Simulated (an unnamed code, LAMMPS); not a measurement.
# Amorphous poly(vinyl chloride) (as short chains C22Cl10H36) at 300 K (136 atoms): cheaper and dearer calculations compared

Aim: see how far forces, energy, pressure and gap of amorphous poly(vinyl chloride) (as short chains C22Cl10H36) at 300 K (136 atoms) move when the settings change, and what each change costs. A setting counts as converged where the r.m.s. difference of forces stays under 1 % of the r.m.s. force.

Program: the unnamed code. Level of theory: Kohn-Sham DFT, PBE+D3(BJ), PAW (set soft_2), plane waves. Results are calculated unless marked as measured.

This is a report of a sequence of runs, with most program output left out.

## Step 1: The starting structure

The cell holds 136 atoms: 44 C, 20 Cl and 72 H. Its edges and angles: a = 11.638 Å, b = 11.638 Å, c = 11.638 Å, α = 90.0°, β = 90.0°, γ = 90.0°. 2 poly(vinyl chloride) chains of 10 units with methyl end groups placed at random, at 1.38 g/cm³; overlaps pushed apart, then 20 ps at 800 K with MMFF94 bonds, angles, torsions, charges and radii (Halgren, J. Comput. Chem. 17, 490 (1996)) in harmonic and 12-6 forms. Snapshot after 30 ps at 300 K and fixed volume.

Before any run, some limits are plain. The network of contacts between molecules at the start is that of the classical potential that made the cell, and needn't be the one that DFT or experiment would give. The density was typed from a rule of thumb and may lie off the real one at this temperature. Sampling is at Γ alone, for a cell whose shortest periodic width is 12 Å.

## Step 2: How the cell was made

A classical potential supplies the starting structure, since it reaches far longer times than DFT.

This step: classical MD, MMFF94 bonds, angles, torsions, charges and radii (Halgren, J. Comput. Chem. 17, 490 (1996)) in harmonic and 12-6 forms; charges of ions scaled by 0.8 (LAMMPS 22 Jul 2025 - Update 4).

in.lmp

```
# amorphous poly(vinyl chloride)
units real
atom_style full
boundary p p p
bond_style harmonic
angle_style harmonic
dihedral_style opls
improper_style harmonic
special_bonds lj 0 0 0.5 coul 0 0 0.75
read_data data.lmp
neigh_modify delay 0 every 1 check yes one 4000
comm_modify cutoff 12.0
timestep 0.5
thermo_style custom step time temp pe press density
thermo_modify norm yes
# push overlapping molecules apart
pair_style soft 2.6
pair_coeff * * 0.0
variable a equal ramp(1,60)
fix ad all adapt 1 pair soft a * * v_a
velocity all create 800 285759 mom yes dist gaussian
fix lim all nve/limit 0.03
fix lan all langevin 800 800 50 285760 zero yes
thermo 1000
run 3000 post no
unfix ad
pair_style lj/cut/coul/long 9.0
pair_modify mix arithmetic tail yes
pair_coeff 1 1 0.0678 3.3680   # C
pair_coeff 2 2 0.2763 3.4970   # Cl
pair_coeff 3 3 0.0216 2.5400   # H
kspace_style pppm 1.0e-4
thermo 100
minimize 1e-5 1e-3 300 3000
# [... 15 lines left out ...]
compute msd all msd com yes
thermo 7500
fix md all nvt temp 300 300 100
run 30000 post no
print "== T300: mean square displacement over the hold $(c_msd[4]:%.2f) A^2"
unfix md
uncompute msd
write_dump all custom T300.dump id type xs ys zs modify sort id
```

Launch:

```
> lmp -in in.lmp -log none -nocite
```

The input also reads data.lmp (atoms, bonds and types; not printed here).

## Step 3: Plane-wave single point

This run is the reference for what follows, at a cutoff of 420 eV.

input.yaml

```yaml
crystal:
  lattice:
    - [11.63823, 0.0, 0.0]
    - [0.0, 11.63823, 0.0]
    - [0.0, 0.0, 11.63823]
  atoms:
    - { symbol: C, position: [0.85877, 0.83996, 0.04314] }
    - { symbol: C, position: [0.90749, 0.7561, 0.12995] }
    - { symbol: C, position: [0.9566, 0.65325, 0.06506] }
    - { symbol: Cl, position: [0.0577, 0.58644, 0.16479] }
    - { symbol: C, position: [0.86372, 0.56628, 0.0237] }
    - { symbol: C, position: [0.9139, 0.49463, 0.92191] }
    - { symbol: Cl, position: [0.00311, 0.38191, 0.97325] }
    - { symbol: C, position: [0.82677, 0.43501, 0.83804] }
    - { symbol: C, position: [0.7442, 0.35508, 0.90516] }
    - { symbol: Cl, position: [0.60743, 0.41164, 0.91615] }
    - { symbol: C, position: [0.73712, 0.24009, 0.84168] }
    - { symbol: C, position: [0.69604, 0.1436, 0.91854] }
    - { symbol: Cl, position: [0.77026, 0.13922, 0.04822] }
    - { symbol: C, position: [0.71278, 0.02238, 0.86432] }
    - { symbol: C, position: [0.65555, 0.01107, 0.74208] }
    - { symbol: Cl, position: [0.50827, 0.0334, 0.76761] }
    - { symbol: C, position: [0.66644, 0.89274, 0.68514] }
    - { symbol: C, position: [0.77935, 0.88657, 0.61974] }
    - { symbol: Cl, position: [0.78768, 0.99807, 0.51141] }
    - { symbol: C, position: [0.78308, 0.76886, 0.5646] }
    - { symbol: C, position: [0.90053, 0.73722, 0.50991] }
    - { symbol: Cl, position: [0.99887, 0.70879, 0.62076] }
    - { symbol: C, position: [0.89518, 0.63437, 0.43062] }
    - { symbol: C, position: [0.87144, 0.51535, 0.47522] }
    - { symbol: Cl, position: [0.72185, 0.50518, 0.4586] }
    - { symbol: C, position: [0.92582, 0.42804, 0.39212] }
    - { symbol: C, position: [0.91797, 0.2977, 0.43506] }
    - { symbol: Cl, position: [0.89224, 0.28138, 0.5891] }
    - { symbol: C, position: [0.02656, 0.23141, 0.40763] }
    - { symbol: C, position: [0.02643, 0.19994, 0.28264] }
    - { symbol: Cl, position: [0.17081, 0.1956, 0.2192] }
    - { symbol: C, position: [0.96452, 0.08742, 0.25857] }
    [... 98 atom lines left out ...]
    - { symbol: H, position: [0.58062, 0.38138, 0.15719] }
    - { symbol: H, position: [0.55295, 0.42343, 0.30038] }
    - { symbol: H, position: [0.44532, 0.22397, 0.33364] }
    - { symbol: H, position: [0.65217, 0.26083, 0.40118] }
    - { symbol: H, position: [0.68786, 0.23572, 0.25789] }
    - { symbol: H, position: [0.6304, 0.11981, 0.33462] }
kpoints:
  mp_grid: { grid: [1, 1, 1] }
hamiltonian:
  xc: pbe
  dispersion: d3bj
scf:
  occupations: { method: gaussian, width: 0.025 }
output:
  forces: true
  stress: true
  populations: intrinsic
  dos:
    method: { smearing: { sigma: 0.08 } }
    de: 0.1
    projected: { site_lists: { C: [C], Cl: [Cl], H: [H] } }
  eigenvalues: true
  write_density: true
  write_potential: true
  volumetric_format: npy
  elf: true
```

Launch:

```
> dft run input.yaml --threads 4 --pin off --max-ram 8192MiB --backend cpu --events-out ev --progress --plain --runs-dir out
```

Elapsed: 18 s, on 4 threads of Arm Neoverse V2, shared host; peak memory 1.8 GiB; 68 s of CPU time.

The program notes that the exchange-correlation potential is rough where the density is thin.

Read from the output:

```yaml
free_energy: -33803.3291 eV
free_energy_per_atom: -248.5539 eV/atom
scf_cycles: 8
pressure: 1.681 GPa
r_m_s_force_component: 0.8649 eV/Å
longest_force: 4.525 eV/Å
fermi_energy: 2.313 eV
spacing_of_highest_filled_and_lowest_empty_level: 5.019 eV
```

The r.m.s. force component of 0.86 eV/Å and the pressure of 1.7 GPa set the scale for the differences below.

## Step 4: Functional revPBE+D3(BJ)

This functional strengthens the gradient correction of exchange, which tends to weaken binding against PBE. Besides, the parameters of the dispersion term change with the functional.

This step: Kohn-Sham DFT, revPBE+D3(BJ), PAW (set soft_2), plane waves (unnamed code).

input.yaml, the sections that differ from step 3:

```yaml
hamiltonian:
  xc: revpbe
  dispersion: d3bj
output:
  forces: true
  stress: true
  populations: intrinsic
  dos:
    method: { smearing: { sigma: 0.1 } }
    de: 0.1
    projected: { site_lists: { C: [C], Cl: [Cl], H: [H] } }
  eigenvalues: true
# crystal, kpoints, scf: as in step 3
```

Run time: 19 s. Hardware: 4 threads; peak memory 1.8 GiB.

Forces differ from the reference by 63 meV/Å r.m.s., 7.3 % of their size; the pressure by +0.26 GPa and the gap by +0.084 eV.

## Step 5: Cutoff 200 eV

The basis is cut, and this run measures the price in accuracy. It goes from 420 to 200 eV.

This step: Kohn-Sham DFT, PBE+D3(BJ), PAW (set soft_2), plane waves (unnamed code).

input.yaml, the sections that differ from step 4:

```yaml
hamiltonian:
  xc: pbe
  dispersion: d3bj
output:
  forces: true
  stress: true
  populations: true
  dos:
    method: { smearing: { sigma: 0.15 } }
    de: 0.1
    projected: { site_lists: { C: [C], Cl: [Cl], H: [H] } }
  eigenvalues: true
basis:
  ecutwfc: "200 eV"
# crystal, kpoints, scf: as in step 4
```

It took 8.1 s on 4 threads; peak memory 0.78 GiB; 30 s of CPU time.

The program notes that the cutoff lies under the one recommended for these potentials.

Forces differ from the reference by 505 meV/Å r.m.s., 58 % of their size, far over a tolerance of 1 %; the energy by +654 meV/atom, the pressure by +3.9 GPa and the gap by -0.038 eV. The setting is coarser than the default on purpose.

## Step 6: Support functions low

With localised support functions most steps grow linearly with size, though the diagonalisation grows faster unless the density matrix is cut; this run measures error and cost at this size.

This step: Kohn-Sham DFT, PBE+D3(BJ), PAW (set soft_2), localised support functions (low) (unnamed code).

input.yaml, the sections that differ from step 5:

```yaml
scf:
  occupations: { method: gaussian, width: 0.025 }
  eigensolver: { kind: { support_functions: { accuracy: low } } }
  max_iter: 150
output:
  forces: true
  stress: true
  populations: true
  dos:
    method: { smearing: { sigma: 0.08 } }
    de: 0.1
    projected: { site_lists: { C: [C], Cl: [Cl], H: [H] } }
  eigenvalues: true
# crystal, kpoints, hamiltonian: as in step 5
# basis: removed
```

Elapsed: 68 s, on 4 threads; peak memory 2 GiB; 4.4 min of CPU time.

The program notes that the band table was not solved further than the SCF left it and it switched symmetry off.

Keys that differ from the reference: support_functions.accuracy = "low" and scf.max_iter = 150.

Forces differ from the reference by 5.5 meV/Å r.m.s., 0.63 % of their size, within a tolerance of 1 %; the energy by -2.7 meV/atom. It took 68 s and 10 cycles; the reference's time can't be set against it, since the two runs asked for unlike analyses.

## Step 7: Dispersion D4

One dispersion term is swapped for another; the reference holds D3(BJ). Such a term doesn't depend on the density, so the levels stay.

This step: Kohn-Sham DFT, PBE+D4, PAW (set soft_2), plane waves (unnamed code).

Edit input.yaml of step 6 so:

```diff
@@ -11,7 +11,5 @@
   xc: pbe
-  dispersion: d3bj
+  dispersion: d4
 scf:
   occupations: { method: gaussian, width: 0.025 }
-  eigensolver: { kind: { support_functions: { accuracy: low } } }
-  max_iter: 150
 output:
```

Wall time 19 s (4 threads); peak memory 1.8 GiB; 72 s of CPU time.

Forces differ from the reference by 2.8 meV/Å r.m.s., 0.33 % of their size; the pressure by +0.081 GPa.

## Step 8: Functional PBEsol+D3(BJ)

PBEsol restores the gradient expansion of exchange for slowly varying densities and usually gives shorter bonds in solids than PBE. Besides, the parameters of the dispersion term change with the functional.

This step: Kohn-Sham DFT, PBEsol+D3(BJ), PAW (set soft_2), plane waves (unnamed code).

Edit input.yaml of step 7 so:

```diff
@@ -10,4 +10,4 @@
 hamiltonian:
-  xc: pbe
-  dispersion: d4
+  xc: pbesol
+  dispersion: d3bj
 scf:
@@ -17,3 +17,3 @@
   stress: true
-  populations: true
+  populations: intrinsic
   dos:
```

Wall time 18 s (4 threads); peak memory 1.8 GiB; 67 s of CPU time.

Forces differ from the reference by 136 meV/Å r.m.s., 16 % of their size; the pressure by -0.79 GPa and the gap by -0.070 eV.

## Step 9: JTH PAW set (930 eV)

The potentials are swapped, which tests an error that a higher cutoff doesn't remove. Both sets freeze the same number of core electrons. Besides, the cutoff goes from 420 to 930 eV.

This step: Kohn-Sham DFT, PBE+D3(BJ), PAW (jth set), plane waves (unnamed code).

input.yaml, the sections that differ from step 8:

```yaml
hamiltonian:
  xc: pbe
  dispersion: d3bj
  pseudopotentials: { kind: paw, source: jth }
output:
  forces: true
  stress: true
  populations: true
  dos:
    method: { smearing: { sigma: 0.1 } }
    de: 0.1
    projected: { site_lists: { C: [C], Cl: [Cl], H: [H] } }
  eigenvalues: true
# crystal, kpoints, scf: as in step 8
```

The job ended after 1.7 min (4 threads; peak memory 6.5 GiB; 6.8 min of CPU time).

The program notes that it cut back its work space to fit the memory limit. Further notices: radial quadrature taken.

Keys that differ from the reference: hamiltonian.pseudopotentials.kind = "paw" and hamiltonian.pseudopotentials.source = "jth".

Forces differ from the reference by 8.3 meV/Å r.m.s., 0.96 % of their size; the pressure by -0.046 GPa and the gap by -0.0058 eV. It took 1.7 min and 12 cycles; the reference's time can't be set against it, since the two runs asked for unlike analyses.

## Step 10: A changed input

The input is spoilt on purpose; the run shows how that looks.

This step: Kohn-Sham DFT, PBE+D3(BJ), PAW (set soft_2), localised support functions (low), truncated density matrix (unnamed code).

input.yaml, the sections that differ from step 9:

```yaml
hamiltonian:
  xc: pbe
  dispersion: d3bj
scf:
  occupations: { method: gaussian, width: 0.025 }
  eigensolver:
    kind:
      support_functions: { accuracy: low, density_matrix: { truncated: {} } }
  max_iter: 100
output:
  forces: true
  eigenvalues: true
  populations: true
# crystal, kpoints: as in step 9
```

Run time: 0.03 s. Hardware: 4 threads; peak memory 0.032 GiB.

The run ended with an error.

The program's message: “Error: 2 input errors — fix all and re-run”

The fault in the input: levels asked of a truncated density matrix (support_functions.accuracy = "low" and support_functions.density_matrix.truncated = {}). The fix is to ask for no levels or populations, or keep the full density matrix.

## Step 11: With basis.ecutrho_ratio = 9

Changed here: basis.ecutrho_ratio = 9.

This step: Kohn-Sham DFT, PBE+D3(BJ), PAW (set soft_2), plane waves (unnamed code).

input.yaml, the sections that differ from step 10:

```yaml
scf:
  occupations: { method: gaussian, width: 0.025 }
output:
  forces: true
  stress: true
  populations: true
  dos:
    method: { smearing: { sigma: 0.08 } }
    de: 0.1
    projected: { site_lists: { C: [C], Cl: [Cl], H: [H] } }
  eigenvalues: true
basis:
  ecutrho_ratio: 9
# crystal, kpoints, hamiltonian: as in step 10
```

Run time: 20 s. Hardware: 4 threads; peak memory 2.7 GiB; 76 s of CPU time.

Forces differ from the reference by 0.003 meV/Å r.m.s., 4.0e-4 % of their size.

## Step 12: Cost against change

Differences are against the plane-wave reference (Kohn-Sham DFT, PBE+D3(BJ), PAW (set soft_2), plane waves), whose r.m.s. force component is 0.865 eV/Å. Energies are set beside the reference only for runs with its functional, potentials and electron count. The program adds a Pulay correction for the finite basis to its stress, so pressure follows the cutoff otherwise than in a code without one. Times are for 4 threads of Arm Neoverse V2, shared host. The reference's time includes ELF and grids, which some other runs skip.

```
                     run  Δ force, r.m.s. (meV/Å)  share of r.m.s. force (%)  Δ energy (meV/atom)  Δ pressure (GPa)  Δ gap (eV)  cycles     time  host memory (GiB)
               reference                        -                          -                    -                 -           -       8     18 s                1.8
functional revPBE+D3(BJ)                     62.9                       7.28                    -             0.256      0.0835       9     19 s                1.8
           cutoff 200 eV                      505                       58.4                  654              3.90     -0.0384       9    8.1 s               0.78
   support functions low                     5.48                      0.634                -2.75           -0.0152     -1.0e-4      10     68 s                2.0
           dispersion D4                     2.81                      0.325                    -            0.0808           0       8     19 s                1.8
functional PBEsol+D3(BJ)                      136                       15.7                    -            -0.788     -0.0695       9     18 s                1.8
    JTH PAW set (930 eV)                     8.28                      0.958                    -           -0.0462     -0.0058      12  1.7 min                6.5
 basis.ecutrho_ratio = 9                    0.003                     4.0e-4              -0.0016                 0           0       8     20 s                2.7
```

(Continued in part 2 of 2.)

[Logs are printed without paths, hosts, clocks, repeated set-up lines and the standing remarks that a program may print on its own settings, such as how far it seeks lower states.]

[Hosts, paths, dates, database ids (printed as entryN), source tags and the programs' standing remarks are cut or masked in the printed files.]

[The MMFF94 radii named for the starting cell were scaled by 0.96; in molecules described by MMFF94, hydrogen bound to N, O or S took a small fixed 12-6 site in their place.]
